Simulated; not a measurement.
# YWClO4 (C2/m): the host for defect calculations

Before any defect goes in: YWClO4 (C2/m) at rest, and how it screens a charge.

Main program and level: unnamed code; plane-wave PAW DFT, PBEsol; relaxation of the host's cell and atoms; PAW set soft_1, in the first sound run; inputs show where later runs differ.

## (1) Set-up

Symmetry: C2/m, No. 12, monoclinic system. Conventional cell: a = 10.377 Å, b = 7.376 Å, c = 6.952 Å, α = 90.00°, β = 107.23°, γ = 90.00°. Nearest to Y lie 6 O at 2.31 to 2.64 Å and 2 Cl at 2.74 to 2.76 Å. W has 4 O at 1.79 to 1.83 Å nearest. Nearest to Cl lie 2 Y at 2.74 to 2.76 Å. Nearest to O lie 1 W at 1.80 Å and 1 Y at 2.32 Å. O has 1 W at 1.83 Å and 2 Y at 2.32 to 2.64 Å nearest. O has 1 W at 1.79 Å and 1 Y at 2.31 Å nearest. Farther neighbours and most contacts between anions are not listed.

## (2) Host cell relaxation

Lattice and positions are set free, within the symmetry that the program keeps.

Contents of cell/input.yaml:

```yaml
crystal:
  lattice:
    - [5.1884078, -3.688086, 0.0]
    - [5.1884078, 3.688086, 0.0]
    - [-2.0596339, 0.0, 6.6402154]
  atoms:
    - { symbol: "Y", position: [0.277902, 0.277902, 0.384037] }
    - { symbol: "Y", position: [0.722098, 0.722098, 0.615963] }
    - { symbol: W, position: [0.137238, 0.137238, 0.767611] }
    - { symbol: W, position: [0.862762, 0.862762, 0.232389] }
    - { symbol: Cl, position: [0.510706, 0.510706, 0.268383] }
    - { symbol: Cl, position: [0.489294, 0.489294, 0.731617] }
    - { symbol: O, position: [0.043987, 0.043987, 0.298115] }
    - { symbol: O, position: [0.956013, 0.956013, 0.701885] }
    - { symbol: O, position: [0.990567, 0.610151, 0.348698] }
    - { symbol: O, position: [0.009433, 0.389849, 0.651302] }
    - { symbol: O, position: [0.389849, 0.009433, 0.651302] }
    - { symbol: O, position: [0.610151, 0.990567, 0.348698] }
    - { symbol: O, position: [0.206408, 0.206408, 0.036198] }
    - { symbol: O, position: [0.793592, 0.793592, 0.963802] }
basis:
  ecutwfc: 420
  xc_grid: 2
hamiltonian:
  xc: pbesol
  pseudopotentials: { kind: paw, paw: { folder: soft_1 }, xc_functional: pbe }
kpoints:
  mp_grid: { grid: [5, 5, 4] }
scf:
  occupations: { method: fixed }
  max_iter: 100
relax:
  f_tol: 0.005
  max_steps: 60
  cell: {}
output:
  forces: true
  stress: true
checkpoint:
  write: "../cell.run"
  compress: false
  write_wavefunctions: false
  write_every: 100000
```

Started as:

```bash
$ dft run input.yaml --threads 4 --pin off --max-ram 7536MiB --backend cpu --events-out ev --progress --plain --runs-dir out
```

Numbers of over 12 decimals in the logs are rounded to 6 here.

Output:

```text
[... repeated set-up lines and file paths are left out, and long positions are rounded to six places ...]
Engine: dft, aarch64-unknown-linux-gnu
Pseudopotentials: kind: paw
Pseudopotential: Y, paw, valence charge 11, recommended cutoff 420 eV (normal), soft_1/Y.paw
Pseudopotential: W, paw, valence charge 14, recommended cutoff 420 eV (normal), soft_1/W.paw
Pseudopotential: Cl, paw, valence charge 7, recommended cutoff 420 eV (normal), soft_1/Cl.paw
Pseudopotential: O, paw, valence charge 6, recommended cutoff 420 eV (normal), soft_1/O.paw
Functional definition: PBEsol
  exchange = pbesol_x
  correlation = pbesol_c
Crystal: 14 atoms, lattice volume = 254.125 Å³
Basis set: ecut = 420 eV, 4979 PW (Γ), exchange–correlation on 90×90×96 points (8 copies of the dense FFT grid, shifted against one another)
Bands: 70, of which v1, the nominal top of the filled ones, is band 56 counted from 1 (55 counted from 0)
Symmetry: 4 space group operations
Space group: C2/m (ITA 12), of the structure as read, at distance tolerance 6.3e-5 Å
k-points: 33 of 100
Non-local potential: Y, projectors of the file, l = 0: 3, l = 1: 2, l = 2: 2, l = 3: 1
Non-local potential: W, projectors of the file, l = 0: 3, l = 1: 2, l = 2: 2, l = 3: 1
Non-local potential: Cl, projectors of the file, l = 0: 2, l = 1: 2, l = 2: 1
Non-local potential: O, projectors of the file, l = 0: 2, l = 1: 2, l = 2: 1
PAW form: soft (Blöchl's): semilocal exchange-correlation on the pseudo side does not see the compensation charge
PAW frozen core: Y, regenerated for the run's functional, and the local potential with it (the file was generated under x = pbe(κ = 0.804, μ = 0.219515), c = pbe(β = 0.066725))
PAW frozen core: W, regenerated for the run's functional, and the local potential with it (the file was generated under x = pbe(κ = 0.804, μ = 0.219515), c = pbe(β = 0.066725))
PAW frozen core: Cl, regenerated for the run's functional, and the local potential with it (the file was generated under x = pbe(κ = 0.804, μ = 0.219515), c = pbe(β = 0.066725))
PAW frozen core: O, regenerated for the run's functional, and the local potential with it (the file was generated under x = pbe(κ = 0.804, μ = 0.219515), c = pbe(β = 0.066725))
PAW one-centre angular grid: Y, 590 points (default); XC on 64 Gauss nodes
PAW one-centre angular grid: W, 590 points (default); XC on 64 Gauss nodes
PAW one-centre angular grid: Cl, 110 points (default); XC on 64 Gauss nodes
PAW one-centre angular grid: O, 110 points (default); XC on 64 Gauss nodes
Initial density: superposition of atomic densities (chi_scale 0.1, normalization cell, long waves kept (reshape's long-wave potential 0.07 eV rms))
Initial wavefunctions: pseudopotential atomic-orbital guess
Functional: x = pbesol(κ = 0.804, μ = 0.123457), c = pbesol(β = 0.046)
SCF iter   1: F=—  HF=-34736.508082 eV  |F-HF|=—  |Δ(HF+E_count)|=         —  Δρ=7.47e-2  dr2=2.96e1  ethr=3.10e-3  ⟨swp⟩=5.0  Hψ=7072  notcnv=0  defer=358
preconditioner: auto → Resta (q_TF=auto, 2.380 Å⁻¹)  ε∞=4.7  [insulator: Δε(μ)=3.401 eV  Ē_g=10.903 eV  n_scr=54 (ndim 8)  ℏωp=20.8 eV  f_vac=0.067  ε∞_Penn≈4.7]
SCF iter   2: F=—  HF=-34730.785952 eV  |F-HF|=—  |Δ(HF+E_count)|=    5.72e0  Δρ=4.11e-2  dr2=3.80e0  ethr=3.10e-3  ⟨swp⟩=3.0  Hψ=4353  notcnv=0  defer=348
SCF iter   3: F=—  HF=-34730.049464 eV  |F-HF|=—  |Δ(HF+E_count)|=   7.36e-1  Δρ=1.68e-2  dr2=1.21e0  ethr=3.10e-3  ⟨swp⟩=2.4  Hψ=3131  notcnv=0  defer=277
automatic band count: iteration 3 solves 67 bands in place of 70: the levels show a gap, and the empty bands left out lie too high to hold charge; the band table lists the bands solved (type scf.n_extra_bands for more)
SCF iter   4: F=—  HF=-34729.820334 eV  |F-HF|=—  |Δ(HF+E_count)|=   2.29e-1  Δρ=6.19e-3  dr2=1.37e-1  ethr=1.08e-3  ⟨swp⟩=2.3  Hψ=3398  notcnv=0  defer=276
SCF iter   5: F=—  HF=-34729.827029 eV  |F-HF|=—  |Δ(HF+E_count)|=   6.69e-3  Δρ=4.71e-3  dr2=5.61e-2  ethr=1.23e-4  ⟨swp⟩=2.5  Hψ=3238  notcnv=0  defer=295
SCF iter   6: F=—  HF=-34729.825303 eV  |F-HF|=—  |Δ(HF+E_count)|=   1.73e-3  Δρ=1.42e-3  dr2=6.32e-3  ethr=5.01e-5  ⟨swp⟩=2.0  Hψ=3182  notcnv=0  defer=296
SCF iter   7: F=—  HF=-34729.831395 eV  |F-HF|=—  |Δ(HF+E_count)|=   6.09e-3  Δρ=6.30e-4  dr2=1.59e-3  ethr=5.64e-6  ⟨swp⟩=2.3  Hψ=3120  notcnv=0  defer=297
SCF iter   8: F=—  HF=-34729.832401 eV  |F-HF|=—  |Δ(HF+E_count)|=   1.01e-3  Δρ=2.70e-4  dr2=2.41e-4  ethr=1.42e-6  ⟨swp⟩=2.0  Hψ=3065  notcnv=0  defer=293
SCF iter   9: F=—  HF=-34729.832642 eV  |F-HF|=—  |Δ(HF+E_count)|=   2.41e-4  Δρ=2.76e-4  dr2=1.79e-4  ethr=2.15e-7  ⟨swp⟩=2.0  Hψ=3294  notcnv=0  defer=249
SCF iter  10: F=—  HF=-34729.832673 eV  |F-HF|=—  |Δ(HF+E_count)|=   3.05e-5  Δρ=3.91e-5  dr2=5.60e-6  ethr=1.59e-7  ⟨swp⟩=2.0  Hψ=3159  notcnv=0  defer=231
SCF iter  11: F=—  HF=-34729.832440 eV  |F-HF|=—  |Δ(HF+E_count)|=   2.33e-4  Δρ=1.98e-5  dr2=1.12e-6  ethr=5.00e-9  ⟨swp⟩=2.0  Hψ=3612  notcnv=0  defer=231
SCF iter  12: F=—  HF=-34729.832441 eV  |F-HF|=—  |Δ(HF+E_count)|=   1.50e-6  Δρ=9.99e-6  dr2=2.52e-7  ethr=9.98e-10  ⟨swp⟩=2.0  Hψ=3300  notcnv=0  defer=231
SCF iter  13: F=-34729.832442 eV  HF=-34729.832441 eV  |F-HF|=2.36e-8  |Δ(HF+E_count)|=   4.88e-8  Δρ=1.68e-6  dr2=1.17e-8  ethr=8.93e-11  ⟨swp⟩=4.0  Hψ=7012  notcnv=0
SCF 1 converged in 13 iterations: F = -34729.832442 eV  dr2 = 1.17e-8
  greatest PAW one-centre occupation: 1.000 electrons in one spin orbital (limit 2), on the W atom at site 3 (counted from 0), in its partial waves of l = 0
relax step   1: F+E_penalty+E_count = -34729.83244150 eV  Δ(F+E_penalty+E_count) = +0.000e0 eV  max|allowed force component| = 1.273e0 eV/Å  Δτ_max = 0.0000 Å  P = -6.965 GPa  Ω = 254.125 Å³  (13 SCF iters, dr2 threshold 1.00e-7 eV, accepted)
[... the SCF cycles and remarks between the steps are left out from here to the last step ...]
relax step   2: F+E_penalty+E_count = -34730.10996237 eV  Δ(F+E_penalty+E_count) = -2.775e-1 eV  max|allowed force component| = 2.083e-1 eV/Å  Δτ_max = 0.0633 Å  P = +2.144 GPa  Ω = 235.462 Å³  energy of the carried Pulay correction = +2.909e-2 eV  (9 SCF iters, dr2 threshold 1.40e-6 eV, accepted)
relax step   3: F+E_penalty+E_count = -34730.16139880 eV  Δ(F+E_penalty+E_count) = -5.144e-2 eV  max|allowed force component| = 1.620e-1 eV/Å  Δτ_max = 0.0425 Å  P = -0.045 GPa  Ω = 241.121 Å³  energy of the carried Pulay correction = +2.004e-2 eV  (8 SCF iters, dr2 threshold 1.40e-6 eV, accepted)
relax step   4: F+E_penalty+E_count = -34730.16449652 eV  Δ(F+E_penalty+E_count) = -3.098e-3 eV  max|allowed force component| = 3.983e-2 eV/Å  Δτ_max = 0.0131 Å  P = -0.112 GPa  Ω = 241.103 Å³  energy of the carried Pulay correction = +2.007e-2 eV  (6 SCF iters, dr2 threshold 1.40e-6 eV, accepted)
relax step   5: F+E_penalty+E_count = -34730.16546270 eV  Δ(F+E_penalty+E_count) = -9.662e-4 eV  max|allowed force component| = 6.559e-2 eV/Å  Δτ_max = 0.0160 Å  P = -0.007 GPa  Ω = 241.023 Å³  energy of the carried Pulay correction = +2.019e-2 eV  (7 SCF iters, dr2 threshold 9.92e-8 eV, accepted)
relax step   6: F+E_penalty+E_count = -34730.16593109 eV  Δ(F+E_penalty+E_count) = -4.684e-4 eV  max|allowed force component| = 2.883e-2 eV/Å  Δτ_max = 0.0140 Å  P = -0.011 GPa  Ω = 240.861 Å³  energy of the carried Pulay correction = +2.045e-2 eV  (6 SCF iters, dr2 threshold 2.69e-7 eV, accepted)
relax step   7: F+E_penalty+E_count = -34730.16600150 eV  Δ(F+E_penalty+E_count) = -7.041e-5 eV  max|allowed force component| = 5.619e-3 eV/Å  Δτ_max = 0.0065 Å  P = +0.007 GPa  Ω = 240.901 Å³  energy of the carried Pulay correction = +2.039e-2 eV  (6 SCF iters, dr2 threshold 5.19e-8 eV, accepted)
relax step   8: F+E_penalty+E_count = -34730.16599657 eV  Δ(F+E_penalty+E_count) = +4.927e-6 eV  max|allowed force component| = 7.847e-4 eV/Å  Δτ_max = 0.0004 Å  P = -0.001 GPa  Ω = 240.906 Å³  energy of the carried Pulay correction = +2.038e-2 eV  (6 SCF iters, dr2 threshold 1.97e-9 eV, accepted)
relax step   9: F+E_penalty+E_count = -34730.15101381 eV  Δ(F+E_penalty+E_count) = +1.498e-2 eV  max|allowed force component| = 6.143e-4 eV/Å  Δτ_max = 0.0000 Å  P = -0.121 GPa  Ω = 240.906 Å³  stress off target by 1.34e-1 GPa  SCF on the basis re-selected at this cell (its energy is not comparable with the rows above)  (7 SCF iters)
relax step  10: F+E_penalty+E_count = -34730.15197381 eV  Δ(F+E_penalty+E_count) = -9.600e-4 eV  max|allowed force component| = 1.151e-2 eV/Å  Δτ_max = 0.0046 Å  P = +0.010 GPa  Ω = 240.373 Å³  energy of the carried Pulay correction = +8.452e-4 eV  (7 SCF iters, dr2 threshold 4.49e-8 eV, accepted)
relax step  11: F+E_penalty+E_count = -34730.15182716 eV  Δ(F+E_penalty+E_count) = +1.466e-4 eV  max|allowed force component| = 5.010e-3 eV/Å  Δτ_max = 0.0012 Å  P = +0.008 GPa  Ω = 240.493 Å³  energy of the carried Pulay correction = +6.556e-4 eV  (7 SCF iters, dr2 threshold 8.28e-9 eV, accepted)
relax step  12: F+E_penalty+E_count = -34730.15180433 eV  Δ(F+E_penalty+E_count) = +2.283e-5 eV  max|allowed force component| = 1.079e-3 eV/Å  Δτ_max = 0.0005 Å  P = -0.000 GPa  Ω = 240.508 Å³  energy of the carried Pulay correction = +6.309e-4 eV  (6 SCF iters, dr2 threshold 1.57e-9 eV, accepted)
iter 1 solved again at ethr=1.29e-7 eV; its pass at ethr=3.10e-3 eV (dr2=1.45e-4 eV) is discarded
SCF iter   1: F=—  HF=-34730.151416 eV  |F-HF|=—  |Δ(HF+E_count)|=         —  Δρ=9.48e-6  dr2=3.29e-8  ethr=1.29e-7  ⟨swp⟩=3.0  Hψ=13298  notcnv=0  defer=396
eigensolver tolerance schedule: the retry pair's looser diagonalisation over-reported the residual by 4402.63 of it (diagonalisation noise at 0.23 of the residual, at the tolerance the schedule requests for it); [...]
SCF iter   2: F=—  HF=-34730.151177 eV  |F-HF|=—  |Δ(HF+E_count)|=   2.39e-4  Δρ=4.67e-6  dr2=8.61e-9  ethr=2.94e-11  ⟨swp⟩=3.0  Hψ=5306  notcnv=0  defer=381
SCF iter   3: F=—  HF=-34730.151177 eV  |F-HF|=—  |Δ(HF+E_count)|=   1.29e-8  Δρ=1.79e-6  dr2=1.87e-9  ethr=7.68e-12  ⟨swp⟩=2.0  Hψ=2975  notcnv=0  defer=381
SCF iter   4: F=—  HF=-34730.151177 eV  |F-HF|=—  |Δ(HF+E_count)|=   2.19e-9  Δρ=6.37e-7  dr2=8.15e-10  ethr=1.67e-12  ⟨swp⟩=2.0  Hψ=3226  notcnv=0  defer=381
SCF iter   5: F=-34730.151177 eV  HF=-34730.151177 eV  |F-HF|=0.00e0  |Δ(HF+E_count)|=  9.46e-11  Δρ=1.32e-7  dr2=2.76e-11  ethr=1.00e-12  ⟨swp⟩=3.0  Hψ=8273  notcnv=0
SCF 13 converged in 5 iterations: F = -34730.151177 eV  dr2 = 2.76e-11
relax step  13: F+E_penalty+E_count = -34730.15117701 eV  Δ(F+E_penalty+E_count) = +6.273e-4 eV  max|allowed force component| = 1.085e-3 eV/Å  Δτ_max = 0.0000 Å  P = -0.003 GPa  Ω = 240.508 Å³  stress off target by 3.38e-3 GPa  SCF on the basis re-selected at this cell (its energy is not comparable with the rows above)  (5 SCF iters)
basis re-selected at this cell: Δ(F+E_penalty+E_count) = +6.273e-4 eV, ΔP = -0.003 GPa vs the last step (what re-selecting the basis moved, of the pressure what is left beyond the Pulay correction that the steps carried, after the strain that the cell walked [...]
SCF converged after 5 iterations
Free energy (F): -34730.151177 eV
Harris-Foulkes:  -34730.151177 eV  (|F-HF|=0.00e0)
Internal energy: -34730.151177 eV  (E = F + TS)
E sigma→0 (E₀):  -34730.151177 eV
Fermi energy:    5.152465 eV
--- Per-component energies (eV) ---
  E_band       = -1081.059118
  E_kinetic    = 3112.275334
  E_local      = -8788.000185  (includes V_loc(G=0)·N_el)
  E_nonlocal   = 494.889176
  E_hartree    = 3340.020126
  E_xc         = -1658.978600
  E_vxc        = -1821.537868  (∫ρ·V_xc dr)
  E_paw        = -24967.631940  (= ΣΔE_a)
  E_vpaw       = -758.732536  (= ΣTr[D̂ρ^β])
  E_aug_tail   = 0.006825  (compensation charges beyond the density's cutoff)
  E_ewald      = -6263.912342
  E_core_change = 1.180430  (= ΣΔE_core)
  E_smearing   = -0.000000  (= −TS)
  E_closure    = -0.000000  (closes the sum)
  Σ components = -34730.151177   (vs F -34730.151177, Δ=0.00e0)
--- Forces (eV/Å), atoms counted from 1 ---
  atom   1  Y     -0.00068519    -0.00000000     0.00001544
  atom   2  Y      0.00068519     0.00000000    -0.00001544
  atom   3  W      0.00108481     0.00000000    -0.00074149
  atom   4  W     -0.00108481    -0.00000000     0.00074149
  atom   5  Cl     0.00023941    -0.00000000    -0.00086410
  atom   6  Cl    -0.00023941     0.00000000     0.00086410
  atom   7  O      0.00041001     0.00000000     0.00023218
  atom   8  O     -0.00041001    -0.00000000    -0.00023218
  atom   9  O      0.00002947    -0.00046266    -0.00004714
  atom  10  O     -0.00002947     0.00046266     0.00004714
  atom  11  O     -0.00002947    -0.00046266     0.00004714
  atom  12  O      0.00002947     0.00046266    -0.00004714
  atom  13  O      0.00041371    -0.00000000     0.00073793
  atom  14  O     -0.00041371     0.00000000    -0.00073793
  max |Σ_I F_I| component: 2.71e-19 eV/Å
--- Stress (GPa, compression-positive) ---
       -0.002698       0.000000       0.000336
        0.000000      -0.003381      -0.000000
        0.000336      -0.000000      -0.003090
  P = ⅓ Tr σ = -0.0031 GPa (-0.031 kbar)
--- Relaxed structure (11 steps of the walk, 11 accepted, 2 SCFs on fresh bases) ---
  F+E_penalty+E_count = -34730.15117701 eV   max|allowed force component| = 1.085e-3 eV/Å   (the final SCF, on the basis selected at the relaxed cell)
  cell:  # Å, volume = 240.5082 Å³
    - [5.110042, -3.624744, -0.023801]
    - [5.110042, 3.624744, -0.023801]
    - [-2.058985, -3.071600140419089e-17, 6.501883]
  atoms:
    - { symbol: Y, position: [0.278015, 0.278015, 0.387213] }
    - { symbol: Y, position: [0.721985, 0.721985, 0.612787] }
    - { symbol: W, position: [0.137032, 0.137032, 0.764988] }
    - { symbol: W, position: [0.862968, 0.862968, 0.235012] }
    - { symbol: Cl, position: [0.508771, 0.508771, 0.265064] }
    - { symbol: Cl, position: [0.491229, 0.491229, 0.734936] }
    - { symbol: O, position: [0.044947, 0.044947, 0.308791] }
    - { symbol: O, position: [0.955053, 0.955053, 0.691209] }
    - { symbol: O, position: [0.989620, 0.606413, 0.343874] }
    - { symbol: O, position: [0.010380, 0.393587, 0.656126] }
    - { symbol: O, position: [0.393587, 0.010380, 0.656126] }
    - { symbol: O, position: [0.606413, 0.989620, 0.343874] }
    - { symbol: O, position: [0.202900, 0.202900, 0.035106] }
    - { symbol: O, position: [0.797100, 0.797100, 0.964894] }
```

Wall time 1.7 min (4 threads of Arm Neoverse V1, shared host); peak memory 0.98 GiB; 6.6 min of CPU time.

Step by step:

```tsv
step	energy less that of the first step (eV)	largest force component (eV/Å)	pressure (GPa)	volume (Å³)
1	0.0000	1.2729	-6.97	254.12
2	-0.2775	0.2083	2.14	235.46
3	-0.3290	0.1620	-0.04	241.12
4	-0.3321	0.0398	-0.11	241.10
5	-0.3330	0.0656	-0.01	241.02
6	-0.3335	0.0288	-0.01	240.86
7	-0.3336	0.0056	0.01	240.90
8	-0.3336	0.0008	0.00	240.91
9	-0.3186	0.0006	-0.12	240.91
10	-0.3195	0.0115	0.01	240.37
11	-0.3194	0.0050	0.01	240.49
12	-0.3194	0.0011	0.00	240.51
13*	-0.3187	0.0011	0.00	240.51
```

Relaxation steps marked * repeat the geometry before them on a plane-wave basis chosen anew for their cell, so energy and pressure can jump there. The log counts 2 steps on a newly chosen plane-wave basis, not all of them marked here; energy and pressure can jump at such steps.

The run keeps the 4 symmetry operations that it works with, so distortions that break them were not tested.

```tsv
cell as run	before	after	change
a (Å)	6.366	6.265	-1.6 %
b (Å)	6.366	6.265	-1.6 %
c (Å)	6.952	6.820	-1.9 %
α (°)	103.97	104.47	+0.5 %
β (°)	103.97	104.47	+0.5 %
γ (°)	70.81	70.70	-0.2 %
volume (Å³/atom)	18.15	17.18	-5.4 %
```

The atoms that moved most (Å, as changes of fractional coordinates times the final cell):

```tsv
atom	dx	dy	dz	length
O7	-0.012	0.000	0.069	0.070
O8	0.012	0.000	-0.069	0.070
O12	-0.014	0.010	-0.031	0.036
O9	-0.014	-0.010	-0.031	0.036
O11	0.014	-0.010	0.031	0.036
O10	0.014	0.010	0.031	0.036
O14	0.034	0.000	0.007	0.034
O13	-0.034	0.000	-0.007	0.034
```

Numbers from this step:

- pressure: -0.003056 GPa

The relaxation ends with a largest force component of 0.0011 eV/Å and a pressure of 0.00 GPa.

[end of part 1 of 4]

[Logs are printed without paths, hosts, clocks, repeated set-up lines and the standing remarks that a program may print on its own settings, such as how far it seeks lower states.]

[Hosts, paths, dates, database ids (printed as entryN), source tags and the programs' standing remarks are cut or masked in the printed files.]

[Runs of the host that timed out are not shown.]

[For some hosts the program warned that the k-mesh of the response run may be too coarse for force constants and the static dielectric constant; such warnings are not always shown.]
